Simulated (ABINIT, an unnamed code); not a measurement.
# MgTl (Pm-3m): from the cell to the phonon bands, part 2 of 3

How does MgTl (Pm-3m) vibrate, and is this structure a minimum?

ABINIT 10.8.3; DFT LDA, scalar-relativistic, plane waves, HGH norm-conserving pseudopotentials.

So far. Step 2 (Relaxing the cell and atoms): The volume changes by -7.0 % from the cell with which this run began. Step 4 (Zone-centre response): The acoustic modes at Γ come out as far as 0.2 cm⁻¹ from zero, where they should vanish, a small numerical error. The relaxed cell has a = 3.485 Å (conventional setting).

The database entry behind the starting cell differs from later determinations by our own check (0.1 to 0.3 % short, probably kX units), so it need not match the best structure at ambient conditions.

### 5. Linear response on the mesh

Linear response treats each wavevector of the 2×2×2 mesh in the unit cell; the first-order potentials are kept for the electron-phonon matrix elements.

dfpt_q.abi

```
ndtset 3

# wavevectors
qpt1 0.5 0.0 0.0
qpt2 0.5 0.5 0.0
qpt3 0.5 0.5 0.5

# displacements
getwfk_filepath "gso_WFK"
getwfq_filepath "gso_WFK"
kptopt 3
nqpt 1
rfphon 1
rfatpol 1 2
rfdir 1 1 1
tolvrs 1.0d-10
prtwf 0
prtpot 1

# basis, mesh and filling
ecut 30.0
ixc 7
ngkpt 10 10 10
nshiftk 1
shiftk 0.0 0.0 0.0
istwfk *1
occopt 6
tsmear 0.01
nband 8
nstep 100
diemac 1000000.0
prtebands 0
prtgsr 0
useylm 1

# cell and atoms
acell 3*1.0 Angstrom
rprim 
    3.485161366 0.0 0.0
    0.0 3.485161366 0.0
    0.0 0.0 3.485161366
ntypat 2
znucl 12 81
natom 2
typat 1 2
xred 
    0.0 0.0 0.0
    0.5 0.5 0.5
pp_dirpath "./pseudo"
pseudos "Mg.hgh, Tl.hgh"
```

Run with:

```sh
$ OMP_NUM_THREADS=1 mpirun -n 4 abinit dfpt_q.abi > dfpt_q.log
```

Numbers of over 12 decimals in the logs are rounded to 6 here.

dfpt_q.abo, the main output file:

```text
[banners, grids, parts of the stress and lines that vanish by symmetry left out]
- input  file    -> dfpt_q.abi
- output file    -> dfpt_q.abo
- root for input  files -> dfpt_qi
[...]
DATASET    1 : space group Pm -3 m (#221); Bravais cP (primitive cubic)
[...]
nfft =       46656          nkpt =        1000
[...]
DATASET    2 : space group Pm -3 m (#221); Bravais cP (primitive cubic)
[...]
nfft =       46656          nkpt =        1000
[...]
DATASET    3 : space group Pm -3 m (#221); Bravais cP (primitive cubic)
[...]
nfft =       46656          nkpt =        1000
[...]
== DATASET  1 ==================================================================
[...]
cutoff_energies: {ecut:  30.0, pawecutdg:  -1.0, }
[...]
Exchange-correlation functional for the present dataset will be:
  LDA: Perdew-Wang 92 LSD fit to Ceperley-Alder data - ixc=7
[...]
Perturbation : displacement of atom   1   along direction   1
[...]
-ETOT  1   129.28824935142      1.137E+02 2.361E-01 1.325E+06
 ETOT  2   1.243565     -1.280E+02 8.172E-02 3.688E+02
 ETOT  3   1.180427     -6.314E-02 7.246E-04 2.954E+01
 ETOT  4   1.175754     -4.672E-03 1.039E-04 7.526E-02
 ETOT  5   1.175743     -1.162E-05 8.625E-07 4.694E-04
[...]
At SCF step    9       vres2   =  3.72E-12 < tolvrs=  1.00E-10 =>converged.
[...]
Perturbation : displacement of atom   1   along direction   2
[...]
-ETOT  1  0.904719     -5.894E+00 1.424E+00 7.249E+02
[...]
At SCF step    8       vres2   =  5.39E-12 < tolvrs=  1.00E-10 =>converged.
[...]
Perturbation : displacement of atom   2   along direction   1
[...]
-ETOT  1   285.74396899955      2.447E+02 4.020E-01 2.941E+06
[...]
At SCF step    9       vres2   =  6.57E-12 < tolvrs=  1.00E-10 =>converged.
[...]
Perturbation : displacement of atom   2   along direction   2
[...]
-ETOT  1   1.525233     -1.963E+01 1.052E-01 2.904E+03
[...]
At SCF step    8       vres2   =  2.53E-12 < tolvrs=  1.00E-10 =>converged.
[...]
Phonon wavevector (reduced coordinates) :  0.50000  0.00000  0.00000
 Phonon energies in Hartree :
[...]
Phonon frequencies in cm-1    :
-  5.004182E+01  5.004182E+01  6.634403E+01  1.403172E+02  1.403172E+02
-  1.716686E+02
[...]
== DATASET  2 ==================================================================
[...]
cutoff_energies: {ecut:  30.0, pawecutdg:  -1.0, }
[...]
Exchange-correlation functional for the present dataset will be:
  LDA: Perdew-Wang 92 LSD fit to Ceperley-Alder data - ixc=7
[...]
Perturbation : displacement of atom   1   along direction   1
[...]
-ETOT  1   10.813482832557     -5.532E-01 1.326E-01 5.847E+04
[...]
Perturbation : displacement of atom   1   along direction   3
[...]
-ETOT  1  0.953287     -5.536E+00 1.160E-01 3.892E+02
[...]
Perturbation : displacement of atom   2   along direction   1
[...]
-ETOT  1   29.748075277369     -1.680E+00 1.162E-01 1.730E+05
[...]
Perturbation : displacement of atom   2   along direction   3
[...]
-ETOT  1   1.429339     -1.902E+01 1.182E-01 1.317E+03
[...]
Phonon wavevector (reduced coordinates) :  0.50000  0.50000  0.00000
 Phonon energies in Hartree :
[...]
Phonon frequencies in cm-1    :
-  2.690819E+01  2.690819E+01  5.915436E+01  1.526707E+02  1.976374E+02
-  1.976374E+02
[...]
== DATASET  3 ==================================================================
[...]
cutoff_energies: {ecut:  30.0, pawecutdg:  -1.0, }
[...]
Exchange-correlation functional for the present dataset will be:
  LDA: Perdew-Wang 92 LSD fit to Ceperley-Alder data - ixc=7
[...]
Perturbation : displacement of atom   1   along direction   1
[...]
-ETOT  1   3.667911     -6.073E+00 1.327E-01 1.227E+04
[...]
At SCF step    8       vres2   =  6.53E-12 < tolvrs=  1.00E-10 =>converged.
[...]
Perturbation : displacement of atom   2   along direction   1
[...]
-ETOT  1   8.579901     -1.919E+01 1.080E-01 3.862E+04
[...]
ETOT  7  0.554170     -6.156E-11 5.167E-11 1.671E-09
 ETOT  8  0.554170     -2.345E-13 1.447E-12 5.527E-12
 At SCF step    8       vres2   =  5.53E-12 < tolvrs=  1.00E-10 =>converged.
[...]
Phonon wavevector (reduced coordinates) :  0.50000  0.50000  0.50000
 Phonon energies in Hartree :
[...]
Phonon frequencies in cm-1    :
-  4.064258E+01  4.064258E+01  4.064258E+01  1.550803E+02  1.550803E+02
-  1.550803E+02
[...]
strten2     0.0000000000E+00  0.0000000000E+00  0.0000000000E+00
           strten3     0.0000000000E+00  0.0000000000E+00  0.0000000000E+00
================================================================================
```

Hardware: 4 MPI ranks of AMD EPYC 9R45, shared host.

Numbers from this step:

```yaml
lowest_mode_on_the_q_mesh_acoustic_ones_at_the_zone_centre_apart: 26.91 cm⁻¹
```

Frequencies (cm⁻¹) before the sum rule at the irreducible wavevectors but Γ, which is solved apart; negative means imaginary. Frequencies by wavevector:

| q (fractions) | star | mode 1 | mode 2 | mode 3 | mode 4 | mode 5 | mode 6 |
| --- | --- | --- | --- | --- | --- | --- | --- |
| 0.5 0 0 | 3 | 50.04 | 50.04 | 66.34 | 140.3 | 140.3 | 171.7 |
| 0.5 0.5 0 | 3 | 26.91 | 26.91 | 59.15 | 152.7 | 197.6 | 197.6 |
| 0.5 0.5 0.5 | 1 | 40.64 | 40.64 | 40.64 | 155.1 | 155.1 | 155.1 |

### 6. Dispersion

anaddb transforms the dynamical matrices to force constants and back along the path; points of the mesh come back as solved, but for the sum rule and, in polar crystals, the LO-TO term at Γ; the rest is interpolation.

anaddb.abi

```
ddb_filepath "all_DDB"
output_file "anaddb.abo"
outdata_prefix "anaddb"
ifcflag 1
ngqpt 2 2 2
nqshft 1
q1shft 0.0 0.0 0.0
asr 1
chneut 0
dipdip 0
dipquad 0
quadquad 0
enunit 0
eivec 0
nph1l 62
qph1l 
    0.0 0.0 0.0 1.0
    0.0 0.05 0.0 1.0
    0.0 0.1 0.0 1.0
    0.0 0.15 0.0 1.0
    0.0 0.2 0.0 1.0
    0.0 0.25 0.0 1.0
    0.0 0.3 0.0 1.0
    0.0 0.35 0.0 1.0
    0.0 0.4 0.0 1.0
    0.0 0.45 0.0 1.0
    0.0 0.5 0.0 1.0
    0.05 0.5 0.0 1.0
    0.1 0.5 0.0 1.0
    0.15 0.5 0.0 1.0
    0.2 0.5 0.0 1.0
    0.25 0.5 0.0 1.0
    0.3 0.5 0.0 1.0
    0.35 0.5 0.0 1.0
    0.4 0.5 0.0 1.0
    0.45 0.5 0.0 1.0
    0.5 0.5 0.0 1.0
    0.45 0.45 0.0 1.0
    0.4 0.4 0.0 1.0
    0.35 0.35 0.0 1.0
    0.3 0.3 0.0 1.0
    0.25 0.25 0.0 1.0
    0.2 0.2 0.0 1.0
    0.15 0.15 0.0 1.0
    0.1 0.1 0.0 1.0
    0.05 0.05 0.0 1.0
    0.0 0.0 0.0 1.0
    0.05 0.05 0.05 1.0
    0.1 0.1 0.1 1.0
    0.15 0.15 0.15 1.0
    0.2 0.2 0.2 1.0
    0.25 0.25 0.25 1.0
    0.3 0.3 0.3 1.0
    0.35 0.35 0.35 1.0
    0.4 0.4 0.4 1.0
    0.45 0.45 0.45 1.0
    0.5 0.5 0.5 1.0
    0.45 0.5 0.45 1.0
    0.4 0.5 0.4 1.0
    0.35 0.5 0.35 1.0
    0.3 0.5 0.3 1.0
    0.25 0.5 0.25 1.0
    0.2 0.5 0.2 1.0
    0.15 0.5 0.15 1.0
    0.1 0.5 0.1 1.0
    0.05 0.5 0.05 1.0
    0.0 0.5 0.0 1.0
    0.5 0.5 0.5 1.0
    0.5 0.5 0.45 1.0
    0.5 0.5 0.4 1.0
    0.5 0.5 0.35 1.0
    0.5 0.5 0.3 1.0
    0.5 0.5 0.25 1.0
    0.5 0.5 0.2 1.0
    0.5 0.5 0.15 1.0
    0.5 0.5 0.1 1.0
    0.5 0.5 0.05 1.0
    0.5 0.5 0.0 1.0
```

mrgddb.in

```
all_DDB
merged
4
dfpt_gammao_DDB
dfpt_qo_DS1_DDB
dfpt_qo_DS2_DDB
dfpt_qo_DS3_DDB
```

Run with:

```sh
$ mrgddb < mrgddb.in > mrgddb.log
$ OMP_NUM_THREADS=1 anaddb anaddb.abi > anaddb.log
```

anaddb.abo, the main output file:

```text
[banners, grids, parts of the stress and lines that vanish by symmetry left out]
-outvars_anaddb: echo values of input variables ----------------------

 Flags :
[...]
Phonon wavevector (reduced coordinates) :  0.00000  0.00000  0.00000
 Phonon energies in Hartree :
[...]
Phonon frequencies in cm-1    :
-  0.000000E+00  0.000000E+00  0.000000E+00  1.607732E+02  1.607732E+02
-  1.607732E+02
[...]
Phonon wavevector (reduced coordinates) :  0.00000  0.05000  0.00000
 Phonon energies in Hartree :
[...]
Phonon frequencies in cm-1    :
-  6.793936E+00  6.793936E+00  1.061658E+01  1.603510E+02  1.603510E+02
-  1.610331E+02
[...]
Phonon wavevector (reduced coordinates) :  0.00000  0.10000  0.00000
 Phonon energies in Hartree :
[...]
Phonon frequencies in cm-1    :
-  1.353349E+01  1.353349E+01  2.093901E+01  1.591097E+02  1.591097E+02
-  1.617894E+02
[...]
Phonon wavevector (reduced coordinates) :  0.00000  0.15000  0.00000
 Phonon energies in Hartree :
[...]
Phonon frequencies in cm-1    :
-  2.015262E+01  2.015262E+01  3.068679E+01  1.571262E+02  1.571262E+02
-  1.629728E+02
[...]
Phonon wavevector (reduced coordinates) :  0.00000  0.20000  0.00000
 Phonon energies in Hartree :
[...]
Phonon frequencies in cm-1    :
-  2.656141E+01  2.656141E+01  3.960539E+01  1.545312E+02  1.545312E+02
-  1.644738E+02
[...]
Phonon wavevector (reduced coordinates) :  0.00000  0.25000  0.00000
 Phonon energies in Hartree :
[...]
Phonon frequencies in cm-1    :
-  3.263297E+01  3.263297E+01  4.747614E+01  1.515118E+02  1.515118E+02
-  1.661505E+02
  Phonon wavevector (reduced coordinates) :  0.00000  0.30000  0.00000
 Phonon energies in Hartree :
[...]
Phonon frequencies in cm-1    :
-  3.819061E+01  3.819061E+01  5.412212E+01  1.483157E+02  1.483157E+02
-  1.678408E+02
  Phonon wavevector (reduced coordinates) :  0.00000  0.35000  0.00000
 Phonon energies in Hartree :
[...]
Phonon frequencies in cm-1    :
-  4.299916E+01  4.299916E+01  5.940947E+01  1.452506E+02  1.452506E+02
-  1.693773E+02
  Phonon wavevector (reduced coordinates) :  0.00000  0.40000  0.00000
 Phonon energies in Hartree :
[...]
Phonon frequencies in cm-1    :
-  4.677066E+01  4.677066E+01  6.324431E+01  1.426706E+02  1.426706E+02
-  1.706045E+02
  Phonon wavevector (reduced coordinates) :  0.00000  0.45000  0.00000
 Phonon energies in Hartree :
[...]
Phonon frequencies in cm-1    :
-  4.920028E+01  4.920028E+01  6.556677E+01  1.409333E+02  1.409333E+02
-  1.713960E+02
  Phonon wavevector (reduced coordinates) :  0.00000  0.50000  0.00000
 Phonon energies in Hartree :
[...]
Phonon frequencies in cm-1    :
-  5.004222E+01  5.004222E+01  6.634433E+01  1.403182E+02  1.403182E+02
-  1.716694E+02
  Phonon wavevector (reduced coordinates) :  0.05000  0.50000  0.00000
 Phonon energies in Hartree :
[...]
Phonon frequencies in cm-1    :
-  4.932818E+01  5.028493E+01  6.467882E+01  1.406335E+02  1.424482E+02
-  1.724310E+02
  Phonon wavevector (reduced coordinates) :  0.10000  0.50000  0.00000
 Phonon energies in Hartree :
[...]
Phonon frequencies in cm-1    :
-  4.730982E+01  5.098277E+01  6.030176E+01  1.415444E+02  1.481659E+02
-  1.745915E+02
  Phonon wavevector (reduced coordinates) :  0.15000  0.50000  0.00000
 Phonon energies in Hartree :
[...]
Phonon frequencies in cm-1    :
-  4.431329E+01  5.205105E+01  5.445800E+01  1.429517E+02  1.560762E+02
-  1.778221E+02
[...]
Phonon wavevector (reduced coordinates) :  0.40000  0.50000  0.40000
 Phonon energies in Hartree :
[...]
Phonon frequencies in cm-1    :
-  3.238666E+01  3.428787E+01  4.628649E+01  1.576055E+02  1.612056E+02
-  1.642541E+02
  Phonon wavevector (reduced coordinates) :  0.35000  0.50000  0.35000
 Phonon energies in Hartree :
[...]
Phonon frequencies in cm-1    :
-  2.636061E+01  2.994302E+01  5.101679E+01  1.594853E+02  1.659288E+02
-  1.719658E+02
  Phonon wavevector (reduced coordinates) :  0.30000  0.50000  0.30000
 Phonon energies in Hartree :
[...]
Phonon frequencies in cm-1    :
-  2.346496E+01  2.855139E+01  5.493277E+01  1.603129E+02  1.689900E+02
-  1.784396E+02
  Phonon wavevector (reduced coordinates) :  0.25000  0.50000  0.25000
 Phonon energies in Hartree :
[...]
Phonon frequencies in cm-1    :
-  2.523091E+01  3.138844E+01  5.711745E+01  1.592472E+02  1.690707E+02
-  1.822122E+02
  Phonon wavevector (reduced coordinates) :  0.20000  0.50000  0.20000
 Phonon energies in Hartree :
[...]
Phonon frequencies in cm-1    :
-  3.034526E+01  3.770176E+01  5.728005E+01  1.560532E+02  1.656909E+02
-  1.827807E+02
  Phonon wavevector (reduced coordinates) :  0.15000  0.50000  0.15000
 Phonon energies in Hartree :
[...]
Phonon frequencies in cm-1    :
-  3.686496E+01  4.614242E+01  5.571104E+01  1.512357E+02  1.592255E+02
-  1.805409E+02
[...]
Phonon wavevector (reduced coordinates) :  0.50000  0.50000  0.05000
 Phonon energies in Hartree :
[...]
Phonon frequencies in cm-1    :
-  2.671600E+01  2.671600E+01  5.877133E+01  1.527311E+02  1.967906E+02
-  1.967906E+02
  Phonon wavevector (reduced coordinates) :  0.50000  0.50000  0.00000
 Phonon energies in Hartree :
[...]
Phonon frequencies in cm-1    :
-  2.690946E+01  2.690946E+01  5.915470E+01  1.526716E+02  1.976380E+02
-  1.976380E+02
-
```

Numbers from this step:

```
lowest frequency on the path : -14.66 cm⁻¹
```

Anaddb. The phonon branches at the labelled points (cm⁻¹):

| point | branch 1 | branch 2 | branch 3 | branch 4 | branch 5 | branch 6 |
| --- | --- | --- | --- | --- | --- | --- |
| Γ | 0 | 0 | 0 | 161 | 161 | 161 |
| halfway | 33 | 33 | 48 | 152 | 152 | 166 |
| X | 50 | 50 | 66 | 140 | 140 | 172 |
| halfway | 37 | 42 | 55 | 147 | 174 | 186 |
| M | 27 | 27 | 59 | 153 | 198 | 198 |
| halfway | -12 | 45 | 60 | 149 | 164 | 175 |
| Γ | 0 | 0 | 0 | 161 | 161 | 161 |
| halfway | 37 | 37 | 45 | 166 | 168 | 168 |
| R | 41 | 41 | 41 | 155 | 155 | 155 |
| halfway | 25 | 31 | 57 | 159 | 169 | 182 |
| X | 50 | 50 | 66 | 140 | 140 | 172 |
| jump to R | 41 | 41 | 41 | 155 | 155 | 155 |
| halfway | 28 | 28 | 51 | 154 | 179 | 179 |
| M | 27 | 27 | 59 | 153 | 198 | 198 |

The phonon branches as a text plot (rows in cm⁻¹):

```
    193 |           ******                                    ***
    184 |          ***    ***                       ***
    175 |      ****        ***                    **   ***  **
    167 |  ****    *         ****    ********    *****     *
    158 |***      *           **********    ***********   ****
    149 |   ***    ************                       **      ***
    140 |      ****                                     **
    131 |
    122 |
    114 |
    105 |
     96 |
     87 |
     78 |
     69 |      **                                        *
     60 |     *  *  ******   **                     **  *      **
     52 |   ** *****      ***  *     ***          **  ****  ***
     43 |     *   **      *  *      *   **********    **  **
     34 |  ***      **  **    * *       ***  *  *** ***    **
     25 | *           ****     *   *   *    *     ***        ****
     16 | **              *     **   **    *
      7 |*                       * **
     -1 |                  **    **
    -10 |                    ****
         Γ      X      M          Γ            R        X|R     M
```

The path dips to 15i cm⁻¹ between the solved wavevectors, whose modes are all real, so the dip may come from the interpolation.

### 7. Density of states

Sums over the zone need many more wavevectors than were solved, so the interpolation is sampled on a dense mesh.

anaddb.abi

```
ddb_filepath "all_DDB"
output_file "anaddb.abo"
outdata_prefix "anaddb"
ifcflag 1
ngqpt 2 2 2
nqshft 1
q1shft 0.0 0.0 0.0
asr 1
chneut 0
dipdip 0
dipquad 0
quadquad 0
prtdos 2
ng2qpt 13 13 13
dosdeltae 4.5563e-06
ntemper 11
temperinc 100.0
tempermin 0.0
```

Run with:

```sh
$ OMP_NUM_THREADS=1 anaddb anaddb.abi > anaddb.log
```

anaddb.abo, the main output file:

```text
-outvars_anaddb: echo values of input variables ----------------------

 Flags :
     ifcflag         1
 Miscellaneous information :
         asr         1
      chneut         0
 Interatomic Force Constants Inputs :
      dipdip         0
     dipquad         0
    quadquad         0
      ifcana         0
      ifcout         0
 Description of grid 1 :
        brav         1
       ngqpt         2         2         2
      nqshft         1
      q1shft
                     0.00000000E+00  0.00000000E+00  0.00000000E+00
 Phonon DOS information :
   dosdeltae  4.55630000E-06
    dossmear  4.55633525E-06
 Description of grid 2 (Fourier interp. or BZ sampling):
      ng2qpt        13        13        13
      ngrids         4
      q2shft         0.00000000E+00  0.00000000E+00  0.00000000E+00

================================================================================

 read the DDB information and perform some checks

  ==== Info on the Cryst% object ====
 Real(R)+Recip(G) space primitive vectors, cartesian coordinates (Bohr,Bohr^-1):
 R(1)=  6.5860005  0.0000000  0.0000000  G(1)=  0.1518372  0.0000000  0.0000000
 R(2)=  0.0000000  6.5860005  0.0000000  G(2)=  0.0000000  0.1518372  0.0000000
 R(3)=  0.0000000  0.0000000  6.5860005  G(3)=  0.0000000  0.0000000  0.1518372
 Unit cell volume ucvol=  2.8567042E+02 bohr^3
 Angles (23,13,12)=  9.00000000E+01  9.00000000E+01  9.00000000E+01 degrees
 Time-reversal symmetry is present
 Reduced atomic positions [iatom, xred, symbol]:
    1)    0.0000000  0.0000000  0.0000000  Mg
    2)    0.5000000  0.5000000  0.5000000  Tl

 DDB file with 4 blocks has been read.

================================================================================

 Calculation of the interatomic forces

       Homogeneous q point set in the B.Z.
 Grid q points  :        8
  1)   0.00000000E+00  0.00000000E+00  0.00000000E+00
  2)   5.00000000E-01  0.00000000E+00  0.00000000E+00
  3)   0.00000000E+00  5.00000000E-01  0.00000000E+00
  4)   5.00000000E-01  5.00000000E-01  0.00000000E+00
  5)   0.00000000E+00  0.00000000E+00  5.00000000E-01
  6)   5.00000000E-01  0.00000000E+00  5.00000000E-01
  7)   0.00000000E+00  5.00000000E-01  5.00000000E-01
  8)   5.00000000E-01  5.00000000E-01  5.00000000E-01

 The interatomic forces have been obtained

================================================================================

 Calculation of phonon density of states

 Average speed of sound partial sums:     0.6098899280E-03 (at units)
-                                   =           1.3343 [km/s]

 Debye frequency from partial sums:     0.3609497078E-03 (Ha)
-                                 =     0.2374934989E+01 (THz)
-Debye temperature from partial sums:     0.1139789029E+03 (K)

 Average speed of sound:     0.7901079678E-04 (at units)
-                      =           0.1729 [km/s]

 Debye frequency from DOS:     0.4676077224E-04 (Ha)
-                        =     0.3076711012E+00 (THz)
-Debye temperature from DOS:     0.1476588401E+02 (K)

-
```

Hardware: 1 thread.

Numbers from this step:

| Item | Value |
| --- | --- |
| share of modes beyond 3i cm⁻¹ on the dense interpolated mesh | 0.0033 |

The phonon density of states has structure finer than the step of the table below, so its rows give means over 10 cm⁻¹, whole bins alone (the curve runs from -30 to 228 cm⁻¹). Peaks (cm⁻¹: height): 26.0: 0.178, 55.0: 0.157, 153.0: 0.100, 172.0: 0.0739.

Tetrahedra. Table of phonon density of states by wavenumber; means over each step:

wavenumber (cm⁻¹), phonon density of states (1/cm⁻¹/cell) and a bar:
```
      -20      0.000 
      -10      0.001 
        0      0.005 ##
       10      0.010 ###
       20      0.032 ############
       30      0.082 ##############################
       40      0.050 ##################
       50      0.076 ############################
       60      0.048 #################
       70      0.000 
       80      0.000 
       90      0.000 
      100      0.000 
      110      0.000 
      120      0.000 
      130      0.000 
      140      0.005 ##
      150      0.073 ###########################
      160      0.069 #########################
      170      0.064 #######################
      180      0.063 #######################
      190      0.024 #########
      200      0.001 
      210      0.000
```

(Part 2 of 3 ends here.)

[Host names and launcher messages were left out of these logs when they were recorded.]

[Logs are printed without paths, hosts, clocks, repeated set-up lines and the standing remarks that a program may print on its own settings, such as how far it seeks lower states.]

[Hosts, paths, dates, database ids (printed as entryN), source tags and the programs' standing remarks are cut or masked in the printed files.]
